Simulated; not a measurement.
# A low-energy model for MnS (Fm-3m): bands, U and J, part 2 of 2

Aim: U, U′ and J for the Mn d shell of MnS (Fm-3m).

Non-magnetic PBE, then constrained RPA, plane waves, PAW.

So far. Step 3 (Constrained RPA: Mn d, bands v3 to c2, 6×6×6 mesh …): On the Mn d shell, screening brings the on-site interaction from 18.1 eV down to U = 3.53 eV.

The database entry behind the starting cell differs from later determinations by our own check (an axis about 0.2 % short against later determinations), so it need not match the best structure at ambient conditions.

### Step 4. Constrained RPA: Mn d + anion p, bands v6 to c2, 6×6×6 mesh, medium accuracy

Level of this step: constrained RPA on PBE, plane waves, PAW.

input.yaml

```yaml
crystal:
  lattice:
    - [0.0, -2.6045, -2.6045]
    - [2.6045, 0.0, -2.6045]
    - [2.6045, -2.6045, 0.0]
  atoms:
    - { symbol: Mn, position: [0.0, 0.0, 0.0] }
    - { symbol: S, position: [0.5, 0.5, 0.5] }
kpoints:
  mp_grid: { grid: [12, 12, 12] }
hamiltonian:
  xc: pbe
scf:
  occupations: { method: gaussian, width: 0.08 }
  n_extra_bands: 19
  max_iter: 150
  lower_state_search: "off"
output:
  crpa:
    kmesh: [6, 6, 6]
    target_bands: [v6, c2]
    projections: [{ species: Mn, l: d, shell: 3 }, { species: S, l: p, shell: 3 }]
  local_orbitals:
    kmesh: [6, 6, 6]
    orbitals: [{ species: Mn, l: d, shell: 3 }, { species: S, l: p, shell: 3 }]
    window: { bands: [v6, c2] }
    seedname: lo
```

Run with:

```console
> dft run input.yaml --threads 4 --pin off --max-ram 14745MiB --backend cpu --events-out ev --progress --plain --runs-dir out
```

Numbers of over 12 decimals in the logs are rounded to 6 here.

Output:

```text
[...]
Crystal: 2 atoms, lattice volume = 35.335 Å³
Basis set: ecut = 420 eV, 701 PW (Γ)
Bands: 30, of which v1, the nominal top of the filled ones, is band 11 counted from 1 (10 counted from 0)
Symmetry: 48 space group operations
[...]
k-points: 72 of 1728
[...]
SCF iter   1: F=—  HF=-4799.663005 eV  |F-HF|=—  |Δ(HF+E_count)|=         —  Δρ=1.70e-3  dr2=1.24e-3  ethr=1.77e-3  ⟨swp⟩=4.9  Hψ=9516  notcnv=0  defer=362
[...]
SCF iter   6: F=-4799.663311 eV  HF=-4799.663311 eV  |F-HF|=5.38e-9  |Δ(HF+E_count)|=   9.26e-8  Δρ=6.23e-6  dr2=1.14e-8  ethr=4.06e-10  ⟨swp⟩=6.0  Hψ=10639  notcnv=0
SCF 1 converged in 6 iterations: F = -4799.663311 eV  dr2 = 1.14e-8
[...]
cRPA screening: q 1/216
cRPA screening: q 2/216
cRPA screening: q 8/216 (q-point 3)
cRPA screening: q 14/216 (q-point 4)
cRPA screening: q 17/216 (q-point 8)
cRPA screening: q 23/216 (q-point 9)
cRPA screening: q 35/216 (q-point 10)
cRPA screening: q 47/216 (q-point 11)
cRPA screening: q 59/216 (q-point 12)
cRPA screening: q 65/216 (q-point 15)
[...]
cRPA screening: q 198/216 (q-point 89)
cRPA screening: q 204/216 (q-point 94)
cRPA screening: q 210/216 (q-point 95)
cRPA screening: q 216/216 (q-point 130)
SCF converged after 6 iterations
Free energy (F): -4799.663311 eV
[...]
Internal energy: -4799.625590 eV  (E = F + TS)
E sigma→0 (E₀):  -4799.644451 eV
Entropy (-TS):   -0.037721 eV (-18.861 meV/atom)
Fermi energy:    9.746821 eV
[...]
--- Band table (eV; the first three rows and the last of 72) ---
  k-point 0: bands = [... 7 lower, 8.0745, 8.8749, 8.8749, 8.8749, 8.9504, 8.9504, 12.3080, 19.1373, ... 15 higher]
  k-point 1: bands = [... 7 lower, 7.7202, 8.9262, 8.9262, 9.0537, 9.3411, 9.3411, 12.7353, 18.5217, ... 15 higher]
  k-point 2: bands = [... 7 lower, 7.1949, 9.0444, 9.0444, 9.2305, 9.9961, 9.9961, 13.5968, 17.6748, ... 15 higher]
  k-point 71: bands = [... 7 lower, 5.4960, 9.4935, 9.4935, 9.7755, 9.8894, 9.9012, 14.9122, 17.3165, ... 15 higher]
[...]
χ-basis size per q: N_G = 116..138
[...]
Each shell's averages of U are screened by what lies outside the whole window alone: parameters of one model of all the shells.
[...]
screened: U = 6.8142 eV, U' = 5.6500 eV, J = 0.5830 eV
      screened, to within: U = 1.3e-2 eV, U' = 1.3e-2 eV, J = 8.2e-4 eV
      bare: V = 20.8456 eV, V' = 19.4114 eV, J = 0.7130 eV
    Site 1, 3P, 3 of 3 p orbitals (Wannier functions 6, 7, 8; wannier90's mr 1, 2, 3):
      screened: U = 4.1972 eV, U' = 3.3226 eV, J = 0.3893 eV
      screened, to within: U = 5.0e-3 eV, U' = 5.0e-3 eV, J = 4.7e-4 eV
      bare: V = 11.7545 eV, V' = 10.4061 eV, J = 0.5934 eV
[...]
```

Elapsed: 6.7 min, on 4 threads of Arm Neoverse V1, shared host; peak memory 0.54 GiB; 26 min of CPU time.

Numbers from this step:

- U: 6.814 eV
- U prime (inter-orbital): 5.650 eV
- J: 0.5830 eV
- bare V: 20.85 eV
- bare J: 0.7130 eV
- stated bound on U: 0.01268 eV
- U over bare V: 0.3269
- electrons in the window: 11.00
- head of the constrained inverse dielectric matrix: 0.2704
- least eigenvalue of the projection's overlap: 0.6939
- target functions: 8
- bands in the sums: 26
- r.m.s. miss of the model bands: 0.008021 eV
- width of the target bands: 8.404 eV
- weight of the projected orbitals in the window: 0.9570

On the Mn d shell, screening brings the on-site interaction from 20.8 eV down to U = 6.81 eV.

Kanamori averages over each shell's functions. Crpa shells, by row:

```csv
site,element,shell,orbitals,U (eV),U' (eV),J (eV),bare V (eV),bare V' (eV),bare J (eV),bound on U (eV)
1,Mn,3D,5,6.814,5.65,0.583,20.85,19.41,0.713,0.01268
2,S,3P,3,4.197,3.323,0.3893,11.75,10.41,0.5934,0.004935
```

Density-density elements U_iijj, eV. U matrix, by row:

```
   orbital  Mn1 dz2  Mn1 dxz  Mn1 dyz  Mn1 dx2-y2  Mn1 dxy  S2 pz  S2 px  S2 py
   Mn1 dz2    6.977    5.901    5.901       5.537    5.438  0.843  0.845  0.845
   Mn1 dxz    5.901    6.706    5.495       5.592    5.495  0.845  0.845  0.847
   Mn1 dyz    5.901    5.495    6.706       5.592    5.495  0.845  0.847  0.845
Mn1 dx2-y2    5.537    5.592    5.592       6.977    6.055  0.846  0.843  0.843
   Mn1 dxy    5.438    5.495    5.495       6.055    6.706  0.847  0.845  0.845
     S2 pz    0.843    0.845    0.845       0.846    0.847  4.197  3.323  3.323
     S2 px    0.845    0.845    0.847       0.843    0.845  3.323  4.197  3.323
     S2 py    0.845    0.847    0.845       0.843    0.845  3.323  3.323  4.197
```

Exchange elements U_ijji, eV. J matrix, by row:

```
   orbital  Mn1 dz2  Mn1 dxz  Mn1 dyz  Mn1 dx2-y2  Mn1 dxy  S2 pz  S2 px  S2 py
   Mn1 dz2        -    0.469    0.469        0.72    0.704      0      0      0
   Mn1 dxz    0.469        -    0.609       0.626    0.609      0      0      0
   Mn1 dyz    0.469    0.609        -       0.626    0.609      0      0      0
Mn1 dx2-y2     0.72    0.626    0.626           -    0.391      0      0      0
   Mn1 dxy    0.704    0.609    0.609       0.391        -      0      0      0
     S2 pz        0        0        0           0        0      -  0.389  0.389
     S2 px        0        0        0           0        0  0.389      -  0.389
     S2 py        0        0        0           0        0  0.389  0.389      -
```

Projected local orbitals of the target window. Electronic bands along the path, in eV, zero at the Fermi level; # counts the bands kept:

```
    point     #2     #3     #4     #5     #6     #7     #8
        Γ  -1.67  -1.67  -0.87  -0.87  -0.87  -0.80  -0.80
  halfway  -2.73  -2.73  -1.27  -0.64   0.07   0.07   0.45
        X  -3.14  -3.14  -1.65  -0.46   0.03   0.03   0.34
  halfway  -3.79  -3.26  -1.29  -0.15   0.00   0.04   0.33
        U  -4.78  -3.47  -0.77  -0.07   0.08   0.26   0.54
jump to K  -4.78  -3.47  -0.77  -0.07   0.08   0.26   0.54
  halfway  -3.36  -3.30  -0.55  -0.35   0.00   0.02   1.72
        Γ  -1.67  -1.67  -0.87  -0.87  -0.87  -0.80  -0.80
  halfway  -3.01  -3.01  -0.53  -0.53  -0.36   0.90   0.90
        L  -3.64  -3.64  -0.16  -0.16   0.08   2.06   2.06
  halfway  -4.17  -3.67  -0.29  -0.22   0.02   0.82   1.16
        W  -4.70  -4.26  -0.24  -0.24   0.03   0.09   0.15
  halfway  -3.81  -3.78  -0.98  -0.11  -0.01   0.03   0.31
        X  -3.14  -3.14  -1.65  -0.46   0.03   0.03   0.34
```

The same for Kohn-Sham, solved directly:

```
point     #2     #3     #4     #5     #6     #7     #8
    Γ  -1.67  -1.67  -0.87  -0.87  -0.87  -0.80  -0.80
    X  -3.14  -3.14  -1.65  -0.46   0.03   0.03   0.34
    U  -4.77  -3.48  -0.77  -0.07   0.09   0.25   0.53
    K  -4.77  -3.48  -0.77  -0.07   0.09   0.25   0.53
    Γ  -1.67  -1.67  -0.87  -0.87  -0.87  -0.80  -0.80
    L  -3.64  -3.64  -0.16  -0.16   0.08   2.06   2.06
    W  -4.69  -4.25  -0.25  -0.25   0.03   0.14   0.15
    X  -3.14  -3.14  -1.65  -0.46   0.03   0.03   0.34
```

The first set of electronic bands as a text plot (rows in eV):

```
    1.9 |                    ****              *****
    1.5 |                   *                 *     **
    1.2 |                  *     *           *       **
    0.8 |                         **        *         **
    0.5 |    **************                *           **     ***
    0.1 |   *  ******************   *     *    ******************
   -0.2 |  ****        * ***********     *  ********************
   -0.6 | *************    *   *******  ******              *   *
   -0.9 |****           ***         ******                   *
   -1.3 |    ****      *                                      *
   -1.6 |*       ******               **                       **
   -2.0 | **                        **  **
   -2.3 |   *                       *    **
   -2.7 |  * ***                  ***      *
   -3.0 |       *******          *        * *                   *
   -3.4 |   *         *****    ** **         ***               *
   -3.7 |              *   *****           *    *********     *
   -4.1 |    **         *    **  *                   **  * ***
   -4.4 |                   *               *          ** **
   -4.8 |      *         ***    *                        ***
   -5.1 |       **      ****   *             *              **
   -5.5 |         ******    ***               *        **     ***
   -5.8 |                                            **
   -6.2 |                                      ******
         Γ           X  U|K            Γ         L        W     X
```

Onsite levels, by row:

| orbital | level less Fermi level (eV) |
| --- | --- |
| Mn1 dz2 | -0.2546 |
| Mn1 dxz | -0.4607 |
| Mn1 dyz | -0.4607 |
| Mn1 dx2-y2 | -0.2546 |
| Mn1 dxy | -0.4607 |
| S2 pz | -3.314 |
| S2 px | -3.314 |
| S2 py | -3.314 |

Largest distinct elements between sites. Hoppings, by row:

```csv
from,to,cell,distance (Å),t (eV)
S2 pz,Mn1 dz2,0 0 1,2.604,-0.9802
S2 py,Mn1 dx2-y2,0 1 0,2.604,0.8489
S2 px,Mn1 dz2,0 1 1,2.604,0.4901
Mn1 dxz,S2 pz,-1 0 0,2.604,-0.4702
S2 px,S2 pz,0 1 0,3.683,-0.3838
S2 py,S2 py,-1 0 0,3.683,0.2373
Mn1 dxy,Mn1 dxy,1 -1 0,3.683,-0.1611
Mn1 dx2-y2,Mn1 dx2-y2,-1 1 0,3.683,-0.1
Mn1 dz2,Mn1 dz2,1 0 0,3.683,-0.072
S2 py,S2 py,-1 1 1,5.209,-0.0572
Mn1 dz2,Mn1 dx2-y2,-1 0 1,3.683,0.0484
S2 px,Mn1 dz2,0 -1 1,5.824,0.0456
```

### Step 5. The windows together

Times are wall times on 4 threads of Arm Neoverse V1, shared host, good to a factor of about two.

```csv
target,bands,functions,width (eV),bare V (eV),U (eV),U′ (eV),J (eV),U/V,time
Mn d,v3–c2,5,3.70,18.13,3.53,2.57,0.47,0.19,2.5 min
Mn d + anion p,v6–c2,8,8.40,20.85,6.81,5.65,0.58,0.33,6.7 min
```

### Step 6. Results

| Quantity | Value |
| --- | --- |
| Mn d | U 3.53 eV, U′ 2.57 eV, J 0.47 eV, bare V 18.1 eV |
| Mn d + anion p | U 6.81 eV, U′ 5.65 eV, J 0.58 eV, bare V 20.8 eV |
| method | constrained RPA on non-magnetic PBE, 6×6×6 mesh, static; search for lower states off |

In words: For Mn d, screening cuts the on-site interaction from 18.13 eV to 3.53 eV (19 %), while J goes only from 0.60 eV to 0.47 eV: the monopole is screened far more than the multipoles. U − 2J differs from U′ by +0.01 eV, so the Kanamori relation holds well. U is 0.95 times the width of the target bands. With the window Mn d + anion p U becomes 6.81 eV and the bare V 20.85 eV, so U/V goes from 0.19 to 0.33. The parent state is non-magnetic and the interaction static (zero frequency); U depends on the window and the orbitals, so it belongs to this model alone. The bands cross the Fermi level under this constraint, which need not be the crystal's state: magnetic order, correlation or a lattice distortion may open a gap. A window that holds the anion p bands defines a model with explicit ligands; its U belongs to that model and is not the U of DFT+U.

[Paths, hosts, dates, memory and timing lines, banners, echoed tables and standing remarks are left out of the program output.]

[Logs are printed without paths, hosts, clocks, repeated set-up lines and the standing remarks that a program may print on its own settings, such as how far it seeks lower states.]

[Runs of the session that timed out or met a known fault of the program may be left out.]

[Hosts, paths, dates, database ids (printed as entryN), source tags and the programs' standing remarks are cut or masked in the printed files.]
